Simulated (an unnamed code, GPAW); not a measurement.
**Energy-loss spectra of Ba3SnS (model structure) at finite momentum**

What would EELS show for Ba3SnS (model structure) at finite q? The structure is a model built here, which may or may not match a known phase. It was built so: All O replaced by S and Pb replaced by Sn in the Pm-3m structure of Ba3PbO. The cell is first relaxed with the unnamed code.

Program: GPAW 26.7.0. Level of theory: DFT, PBE, plane-wave PAW (GPAW data sets), scalar-relativistic, RPA, finite momentum transfer. Results are calculated unless marked as measured.

In doubt: too few empty bands were carried (step 2), so the values of those runs are not to be relied on.

## 1. Set-up

It takes space group Pm-3m (No. 221, cubic). Conventional cell: a = 5.642 Å, b = 5.642 Å, c = 5.642 Å, α = 90.00°, β = 90.00°, γ = 90.00°. Nearest to Ba lie 2 S at 2.82 Å. Nearest to Sn lie 12 Ba at 3.99 Å. Nearest to S lie 6 Ba at 2.82 Å. All O replaced by S and Pb replaced by Sn in the Pm-3m structure of Ba3PbO. Farther neighbours and most contacts between anions are not listed.

## 2. Relaxation

Spectra hang on bond lengths, so the cell is first brought to its minimum.

This step: DFT, PBE, plane-wave PAW, default files, scalar-relativistic, relaxation (unnamed code).

Contents of input.yaml:

```yaml
crystal:
  lattice:
    - [5.64245298, 0.0, 0.0]
    - [0.0, 5.64245298, 0.0]
    - [0.0, 0.0, 5.64245298]
  atoms:
    - { symbol: Ba, position: [0.5, 0.5, 0.0] }
    - { symbol: Ba, position: [0.5, 0.0, 0.5] }
    - { symbol: Ba, position: [0.0, 0.5, 0.5] }
    - { symbol: Sn, position: [0.0, 0.0, 0.0] }
    - { symbol: S, position: [0.5, 0.5, 0.5] }
kpoints:
  mp_grid: { grid: [4, 4, 4] }
scf:
  occupations: { method: fermi_dirac, width: 0.05 }
hamiltonian:
  xc: pbe
output:
  forces: true
  stress: true
relax:
  f_tol: 0.02
  max_steps: 50
  cell: {}
```

The run is started by

```bash
> dft run input.yaml --threads 1 --pin off --max-ram 4096MiB --backend cpu --events-out ev --progress --plain --runs-dir out
```

Numbers of over 12 decimals in the logs are rounded to 6 here.

Log:

```text
Engine: dft, aarch64-unknown-linux-gnu
Pseudopotentials: kind: paw
Pseudopotential: Ba, paw, valence charge 10, recommended cutoff 420 eV (normal), Ba.paw
Pseudopotential: Sn, paw, valence charge 14, recommended cutoff 420 eV (normal), Sn.paw
Pseudopotential: S, paw, valence charge 6, recommended cutoff 420 eV (normal), S.paw
Functional definition: PBE
  parameter kappa = 0.804
[...]
F+E_penalty+E_count = -24780.17751934 eV   max|allowed force component| = 2.748e-30 eV/Å   (the final SCF, on the basis selected at the relaxed cell)
  cell:  # Å, volume = 215.8907 Å³
    - [5.998987, 0, 0]
    - [0, 5.998987, 0]
    - [0, 0, 5.998987]
  atoms:
    - { symbol: Ba, position: [0.5, 0.5, 0] }
    - { symbol: Ba, position: [0.5, 0, 0.5] }
    - { symbol: Ba, position: [0, 0.5, 0.5] }
    - { symbol: Sn, position: [0, 0, 0] }
    - { symbol: S, position: [0.5, 0.5, 0.5] }
[key lines of the parts left out:]
SCF converged after 6 iterations
Free energy (F): -24780.177519 eV
Fermi energy:    7.031370 eV
P = ⅓ Tr σ = 0.0246 GPa (0.246 kbar)
```

It took 20 s on 1 thread of Arm Neoverse V1, shared host; peak memory 0.47 GiB.

Relaxation path:

```
step  energy less that of the first step (eV)  largest force component (eV/Å)  pressure (GPa)  volume (Å³)
   1                                   0.0000                          0.0000            7.33       179.64
   2                                  -0.6801                          0.0000            1.24       207.21
   3                                  -0.7108                          0.0000            0.28       213.87
   4                                  -0.7127                          0.0000            0.02       215.89
  5*                                  -0.7140                          0.0000            0.02       215.89
```

Relaxation steps marked * repeat the geometry before them on a plane-wave basis chosen anew for their cell, so energy and pressure can jump there.

Forces are held to the 48 operations that the run works with; a distortion that breaks them can't arise in this run.

```
conventional cell, symmetrised  before  after   change
                         a (Å)   5.642  5.999   +6.3 %
                         b (Å)   5.642  5.999   +6.3 %
                         c (Å)   5.642  5.999   +6.3 %
              volume (Å³/atom)   35.93  43.18  +20.2 %
```

The relaxed structure:

```
Ba Sn S
1.0
     5.99899    0.00000    0.00000
     0.00000    5.99899    0.00000
     0.00000    0.00000    5.99899
Ba Sn S
3 1 1
Direct
  0.50000 0.50000 0.00000
  0.50000 0.00000 0.50000
  0.00000 0.50000 0.50000
  0.00000 0.00000 0.00000
  0.50000 0.50000 0.50000
```

The relaxation ends with a pressure of 0.02 GPa.

## 3. Ground state

The self-consistent density comes first; it also tells whether there is a gap, which decides the occupations and the need for a Drude term.

This step: DFT, PBE, plane-wave PAW (GPAW data sets), scalar-relativistic, ground state (GPAW 26.7.0).

Contents of gs.py:

```python
from ase import Atoms
from ase.dft.bandgap import bandgap
from gpaw import GPAW, PW, FermiDirac

atoms = Atoms(['Ba', 'Ba', 'Ba', 'Sn', 'S'],
              cell=[[5.998987495200, 0.000000000000, 0.000000000000],
                    [0.000000000000, 5.998987495200, 0.000000000000],
                    [0.000000000000, 0.000000000000, 5.998987495200]],
              scaled_positions=[[0.500000000000, 0.500000000000, 0.000000000000],
                                [0.500000000000, 0.000000000000, 0.500000000000],
                                [0.000000000000, 0.500000000000, 0.500000000000],
                                [1.000000000000, 0.000000000000, 0.000000000000],
                                [0.500000000000, 0.500000000000, 0.500000000000]],
              pbc=[True, True, True])
atoms.calc = GPAW(mode=PW(500), xc='PBE', kpts={'size': (4, 4, 4), 'gamma': True},
                  occupations=FermiDirac(0.05), maxiter=150, txt='gs.txt')
print('energy (eV)', atoms.get_potential_energy())
print('Fermi level (eV)', atoms.calc.get_fermi_level())
print('valence electrons', atoms.calc.get_number_of_electrons())
print('gap (eV)', bandgap(atoms.calc, output=None)[0])
print('direct gap (eV)', bandgap(atoms.calc, direct=True, output=None)[0])
atoms.calc.write('gs.gpw')
```

The run is started by

```bash
> OMP_NUM_THREADS=1 python gs.py
```

Log:

```text
__  _  _
 | _ |_)|_||  |
 |__||  | ||/\| - 26.7.0

Versions:
  Python: 3.12.14
  ASE:    3.29.0
  Numpy:  2.5.5
  Scipy:  1.18.1
  Libxc:  7.0.0

Input parameters:
  mode=PW(ecut=500.0),
  kpts=MonkhorstPack(size=(4, 4, 4), gamma=True),
  maxiter=150,
  occupations=Occupations(name='fermi-dirac', width=0.05, fixmagmom=False),
  xc=XC(name='PBE')

Diagonalizing LCAO Hamiltonian
Converting LCAO to pw mode
[...]
| band index |      eig [eV] | occ [0-2] |
|          0 |       -22.913 |     2.000 |
|        ... |               |           |
|         16 |        -7.932 |     2.000 |
|         17 |        -7.646 |     2.000 |
[...]
|         26 |         6.138 |     0.614 |
|         27 |         6.297 |     0.036 |

No gap
No difference between direct/indirect transitions

--- standard output ---
energy (eV) -18.880121
Fermi level (eV) 6.097653
valence electrons 50.0
gap (eV) 0.0
direct gap (eV) 0.0
[key lines of the parts left out:]
Converged in 10 steps
Free energy:     -18.882356
dipole moment: (-56.545157, -56.545157, -56.545157)  # |e|*Ang
```

Read-outs, printed or worked out from the files:

| Property | Result |
| --- | --- |
| energy | -18.88 eV |
| Fermi energy | 6.098 eV |
| electrons | 50 |

There are states at the Fermi level within the smearing, so the occupations stay smeared.

## 4. Bands for the response

At the fixed density, many empty bands are solved on the mesh of the response, since the spectrum sums over them.

This step: DFT, PBE, plane-wave PAW (GPAW data sets), scalar-relativistic, bands at fixed density (GPAW 26.7.0).

Contents of nscf.py:

```python
from ase.dft.bandgap import bandgap
from gpaw import GPAW, FermiDirac

calc = GPAW('gs.gpw').fixed_density(kpts={'size': (5, 5, 5), 'gamma': True}, nbands=99, convergence={'bands': 93},
                                    occupations=FermiDirac(0.05), txt='nscf.txt')
print('gap (eV)', bandgap(calc, output=None)[0])
print('direct gap (eV)', bandgap(calc, direct=True, output=None)[0])
print('top band over the Fermi level (eV)', min(calc.get_eigenvalues(kpt=k)[92] for k in range(len(calc.get_ibz_k_points()))) - calc.get_fermi_level())
calc.write('full.gpw', mode='all')
```

The run is started by

```bash
> OMP_NUM_THREADS=1 python nscf.py
```

Log:

```text
Diagonalizing LCAO Hamiltonian
Converting LCAO to pw mode
convergence criteria:
- Maximum integral of absolute [eigenst]ate change: 4e-08 eV^2 / valence electron
maximum number of iterations: 150

SCF iterations
|iter     |      energy | eigst |  dens |
|iter:   1||             | +3.63 |       |
|iter:   2||             | +2.40 |       |
|iter:   3||             | +1.49 |       |
[...]
|iter:  30||             | -7.07 |       |
|iter:  31||             | -7.27 |       |
|iter:  32||             | -7.46c|       |
SCF steps: 32
  __  _  _
 | _ |_)|_||  |
 |__||  | ||/\| - 26.7.0

Versions:
  Python: 3.12.14
  ASE:    3.29.0
  Numpy:  2.5.5
  Scipy:  1.18.1
  Libxc:  7.0.0

Input parameters:
  mode=PW(ecut=500.0),
  convergence={'bands': 93},
  gpts=array([32, 32, 32]),
  kpts=MonkhorstPack(size=(5, 5, 5), gamma=True),
  maxiter=150,
  nbands=99,
  occupations=Occupations(name='fermi-dirac', width=0.05, fixmagmom=False),
  parallel={},
  xc=XC(name='PBE')

--- standard output ---
gap (eV) 0.0
direct gap (eV) 0.0
top band over the Fermi level (eV) 19.134874
```

## 5. Loss at finite momentum

The inverse dielectric function at finite momentum is what electrons and inelastic X-rays measure.

This step: DFT, PBE, plane-wave PAW (GPAW data sets), scalar-relativistic, RPA, finite momentum transfer (GPAW 26.7.0).

Contents of eels.py:

```python
import numpy as np
from gpaw.response.df import DielectricFunction

df = DielectricFunction('full.gpw', frequencies={'type': 'nonlinear', 'domega0': 0.03, 'omega2': 8},
                        ecut=60,
                        eta=0.1,
                        nbands=93,
                        txt='df.txt')
for i, q_c in enumerate([[0.2000000000, 0.0000000000, 0.0000000000], [0.4000000000, 0.0000000000, 0.0000000000]]):
    df.get_eels_spectrum(xc='RPA', q_c=np.array(q_c), filename=f'eels_{i}.csv')
```

The run is started by

```bash
> OMP_NUM_THREADS=1 python eels.py
```

Log:

```text
Using integrator: PointIntegrator
NonLinearFrequencyDescriptor(from 0.000 to 50.231 eV, 466 points)
Nonperiodic BCs:  [False False False]
Using integrator: PointIntegrator
NonLinearFrequencyDescriptor(from 0.000 to 50.231 eV, 466 points)
Nonperiodic BCs:  [False False False]
Using integrator: PointIntegrator

Calculating chi0 body with:
    Ground state adapter containing:
    Number of spins: 1
    Number of kpoints: 125
    Number of irreducible kpoints: 10
    Number of completely occupied states: 22
    Number of partially occupied states: 31

    Linear response parametrization:
    q_c: [0.2, 0.0, 0.0]
    Number of frequency points: 466
    Planewave cutoff: 60.0
    Number of bands: 93
    Number of planewaves: 227
    Broadening (eta): 0.1

Integrating chi0 body.

Symmetries of q_c:
    Direct symmetries (Uq -> q): 8
    Indirect symmetries (TUq -> q): 0
In total 8 allowed symmetries.

30 groups of equivalent kpoints. 76.0% reduction.

Integral kind: spectral function
```

Numbers from this step:

```
centre of weight of the strongest loss peak in the window : 10.29 eV
```

The loss function −Im 1/ε(q,E) has structure finer than the step of the table below, so its rows give means over 0.5 eV, whole bins alone (the curve runs from 0 to 19.1 eV). Peaks (eV: height): q = 0.21 Å⁻¹ 5.47: 0.778, 9.82: 1.59, 11.56: 1.36, 15.93: 0.681; q = 0.42 Å⁻¹ 6.33: 0.697, 9.09: 1.01, 10.03: 0.956, 11.40: 1.13, 16.03: 0.627, 17.50: 0.603.

The momentum lies along (1.00, 0.00, 0.00); shown as far as the bands summed reach, 19 eV; sum at mesh points, not converged in k. Loss function −Im 1/ε(q,E) against energy loss; means over each step:

```
energy loss (eV)  q = 0.21 Å⁻¹  q = 0.42 Å⁻¹
             0.5        0.0333        0.0141
             1.0        0.0511        0.0459
             1.5        0.0718        0.0583
             2.0        0.0825        0.0808
             2.5         0.116         0.113
             3.0         0.153         0.159
             3.5         0.213         0.182
             4.0         0.197         0.173
             4.5         0.253         0.210
             5.0         0.338         0.293
             5.5         0.636         0.501
             6.0         0.643         0.612
             6.5         0.485         0.613
             7.0         0.321         0.496
             7.5         0.357         0.467
             8.0         0.456         0.478
             8.5         0.682         0.577
             9.0         0.945         0.928
             9.5          1.37         0.904
            10.0          1.29         0.835
            10.5          1.02         0.753
            11.0         0.902          1.07
            11.5          1.25          1.09
            12.0         0.825         0.790
            12.5         0.480         0.574
            13.0         0.433         0.432
            13.5         0.322         0.320
            14.0         0.252         0.271
            14.5         0.320         0.322
            15.0         0.377         0.365
            15.5         0.483         0.452
            16.0         0.625         0.564
            16.5         0.520         0.515
            17.0         0.484         0.455
            17.5         0.593         0.560
            18.0         0.496         0.486
            18.5         0.466         0.457
```

## 6. Summary of results

```yaml
centre_of_weight_of_the_strongest_loss_peak_in_the_window: 10.3 eV
```

What this shows: At q = 0.21 Å⁻¹ the loss function has distinct maxima near 5.5 eV, 6.1 eV, 9.8 eV and 11.5 eV. Heights and fine structure depend on the k-mesh and the broadening typed. Spin-orbit coupling is left out although heavy atoms are present. The window ends at 19 eV, and stronger loss can lie above it. 

[Machine, clock and banner lines and Python warnings are left out of the logs.]

[Logs are printed without paths, hosts, clocks, repeated set-up lines and the standing remarks that a program may print on its own settings, such as how far it seeks lower states.]

[Hosts, paths, dates, database ids (printed as entryN), source tags and the programs' standing remarks are cut or masked in the printed files.]
